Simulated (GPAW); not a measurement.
# BiTeI (P3m1): one start, several treatments of the self-energy

Wanted: the gap of BiTeI (P3m1) under several approximations, with cost.

Calculated with GPAW 26.7.0; LDA and many-body steps on it, plane waves.

**What was measured.**

- Gap 0.38 eV: experimental band gap quoted from earlier work; bulk crystal (quoted in “Infrared and Raman spectroscopy measurements of a transition in the crystal structure and a closing of the energy gap of BiTeI under pressure”, 2013, arxiv:1305.5485).

Most raw output is cut from this account.

### Step 1. The starting structure

Symmetry: P3m1, No. 156, trigonal system. The conventional cell has a = 4.339 Å, b = 4.339 Å, c = 6.854 Å, α = 90.00°, β = 90.00°, γ = 120.00°. Bi has 3 Te at 2.98 Å and 3 I at 3.20 Å nearest. Nearest to Te lie 3 Bi at 2.98 Å. Nearest to I lie 3 Bi at 3.20 Å. Farther neighbours and most contacts between anions are not listed.

Structure file:

```
Bi Te I
1.0
     4.33910    0.00000    0.00000
    -2.16955    3.75777    0.00000
     0.00000    0.00000    6.85400
Bi Te I
1 1 1
Direct
  0.00000 0.00000 0.92134
  0.66667 0.33333 0.68688
  0.33333 0.66667 0.21109
```

The lattice is a measured one from papers, the positions are the Materials Project's; both are kept fixed. Spin-orbit coupling is left out unless a step names it.

### Step 2. Empty states on the mesh, 3×3×4 mesh, 263 bands

This step: GPAW 26.7.0; DFT, LDA, plane waves, PAW.

The sums over transitions need many empty states on a uniform mesh; this step solves for them.

File run.py:

```python
import json
import numpy as np
from gpaw.mpi import world
from gpaw import GPAW

calc = GPAW('gs.gpw').fixed_density(kpts={'size': (3, 3, 4), 'gamma': True},
    parallel={'domain': 1, 'band': 1},
    txt='nscf.txt')
calc.diagonalize_full_hamiltonian(nbands=263)
calc.write('full.gpw', mode='all')
res = {}
kpts = calc.get_ibz_k_points()
res['kpts'] = kpts
res['eigenvalues'] = [calc.get_eigenvalues(kpt=k) for k in range(len(kpts))]
res['n_electrons'] = calc.get_number_of_electrons()

if world.rank == 0:
    with open('result.json', 'w') as f:
        json.dump(res, f, default=lambda x: x.tolist())
```

The run is started by

```bash
> mpirun -n 4 gpaw python run.py
```

The job ended after 32 s (4 MPI ranks of Intel Xeon Platinum 8488C (Sapphire Rapids), shared host; peak memory 2.6 GiB; 2.1 min of CPU time).

Numbers from this step:

| Item | Value |
| --- | --- |
| gap | 1.197 eV |
| k of the valence top | 0, 0, 0.5 |
| k of the conduction bottom | 0, 0, 0.5 |
| least direct gap | 1.197 eV |
| k points computed | 10 |
| lowest point of the top converged band, above the valence top | 89.9115 eV |

On this mesh the gap is 1.197 eV.

### Step 3. G0W0, Godby-Needs plasmon pole

G0W0 replaces the xc potential by the self-energy, built once from these orbitals. Only a window of levels is corrected, while the sums run over the empty bands that the input names.

This step: G0W0 with a vertex from the rALDA kernel on LDA, plane waves, PAW.

File run.py:

```python
import json
import numpy as np
from gpaw.mpi import world
from gpaw.response.g0w0 import G0W0

gw = G0W0('full.gpw',
    filename='gw',
    kpts=[0, 2],
    bands=(12, 16),
    ecut=100,
    nbands=253,
    integrate_gamma='WS',
    ppa=True,
    xc='rALDA',
    fxc_mode=None,
    fxc_modes=['GWP', 'GWS', 'GWG'],
    do_GW_too=True)
gw.calculate()
res = {mode: {k: v for k, v in r.items() if k != 'sigma_eskwn'}
       for mode, r in gw.all_results.items()}

if world.rank == 0:
    with open('result.json', 'w') as f:
        json.dump(res, f, default=lambda x: x.tolist())
```

The run is started by

```bash
> mpirun -n 4 gpaw python run.py
```

The job ended after 15 min (4 MPI ranks; peak memory 7 GiB).

This step gave:

```
gap with the vertex in the polarisability    : 1.656 eV
gap with the vertex in the self-energy       : 1.751 eV
gap with the vertex in both                  : 1.709 eV
G0W0 gap on the points computed              : 1.701 eV
least direct G0W0 gap on the computed points : 1.701 eV
Z at the valence top                         : 0.7861
Z at the conduction bottom                   : 0.7965
starting gap on the mesh                     : 1.197 eV
k of the valence top                         : 0, 0, 0.5
k of the conduction bottom                   : 0, 0, 0.5
```

The gap on the mesh goes from 1.20 eV to 1.70 eV, a correction of +0.50 eV.

### Step 4. G0W0 with rALDA vertex

Changes to run.py since step 3:

```diff
@@ -9,4 +9,4 @@
     bands=(12, 16),
-    ecut=100,
-    nbands=253,
+    ecut=60,
+    nbands=117,
     integrate_gamma='WS',
@@ -14,5 +14,3 @@
     xc='rALDA',
-    fxc_mode=None,
-    fxc_modes=['GWP', 'GWS', 'GWG'],
-    do_GW_too=True)
+    fxc_mode='GWG')
 gw.calculate()
```

The run is started by

```bash
> mpirun -n 4 gpaw python run.py
```

Elapsed: 3.3 min, on 4 MPI ranks; peak memory 4.5 GiB.

Numbers from this step:

```yaml
quasiparticle_gap_on_the_points_computed: 1.689 eV
least_direct_quasiparticle_gap_on_the_computed_points: 1.689 eV
z_at_the_valence_top: 0.7952
z_at_the_conduction_bottom: 0.8062
starting_gap_on_the_mesh: 1.197 eV
k_of_the_valence_top: 0, 0, 0.5
k_of_the_conduction_bottom: 0, 0, 0.5
```

Against G0W0 in GPAW (3×3×4 mesh, 253 bands, screening to 100 eV, Godby-Needs plasmon pole), the gap moves by −0.012 eV.

### Step 5. The runs together

Times are wall times on 4 MPI ranks of Intel Xeon Platinum 8488C (Sapphire Rapids), shared host, good to a factor of about two.

| run | mesh | bands | screening cutoff (eV) | DFT gap (eV) | gap on the mesh (eV) | direct (eV) | time |
| --- | --- | --- | --- | --- | --- | --- | --- |
| G0W0, Godby-Needs plasmon pole | 3×3×4 | 253 | 100 | 1.197 | 1.701 | 1.701 | 15 min |
| G0W0 with rALDA vertex | 3×3×4 | 117 | 60 | 1.197 | 1.689 | 1.689 | 3.3 min |

### Step 6. Results

| Item | Value |
| --- | --- |
| G0W0, Godby-Needs plasmon pole | 1.701 eV |
| G0W0 with rALDA vertex | 1.689 eV |
| known limits | not at the basis limit; no spin-orbit coupling; coarse k mesh |

What this shows: G0W0 with rALDA vertex: −0.012 eV against G0W0, Godby-Needs plasmon pole, at other bands or cutoff, so not like for like. With the rALDA kernel as a vertex the gap is 1.66 eV (in the polarisability), 1.75 eV (in the self-energy) and 1.71 eV (in both), against 1.70 eV without. Against experiment, by G0W0, Godby-Needs plasmon pole: the gap of 1.70 eV lies +1.32 eV from the measured 0.38 eV (kind not stated, quoted 2013). These are gaps on the mesh, at modest bands and cutoff. The calculation has static nuclei and no excitons; a measured gap holds zero-point and thermal motion, which mostly lowers it. A miss this large is more than these effects usually give: tightly bound excitons can cover part of it, absorption edges can read low, one-shot GW can overshoot, and the runs shown don't tell these apart. Bands and cutoff are finite, so the gap is not at the basis limit. The miss can reach some tenths of an eV and take either sign; the mesh is an error of its own. These stock PAW sets were not made for GW; the filled d or f shell of I and Te lies in the frozen core, which bears on start and correction. In the G0W0 runs levels were corrected at 2 k points alone, so a gap called «on the mesh» is the least over those, and an edge elsewhere would be missed. The 3×3×4 mesh is coarse for this cell, which bears on the long-range parts of exchange and screening. Where an edge is built on 6p states of lead, bismuth or thallium, scalar-relativistic gaps usually stand too wide, by a few tenths to over one eV. The many-body steps are scalar-relativistic: spin-orbit coupling is not in them.

[Paths, hosts, dates, memory and timing lines, banners, echoed tables and standing remarks are left out of the program output.]

[Logs are printed without paths, hosts, clocks, repeated set-up lines and the standing remarks that a program may print on its own settings, such as how far it seeks lower states.]

[Runs of the session that timed out or met a known fault of the program may be left out.]

[Hosts, paths, dates, database ids (printed as entryN), source tags and the programs' standing remarks are cut or masked in the printed files.]
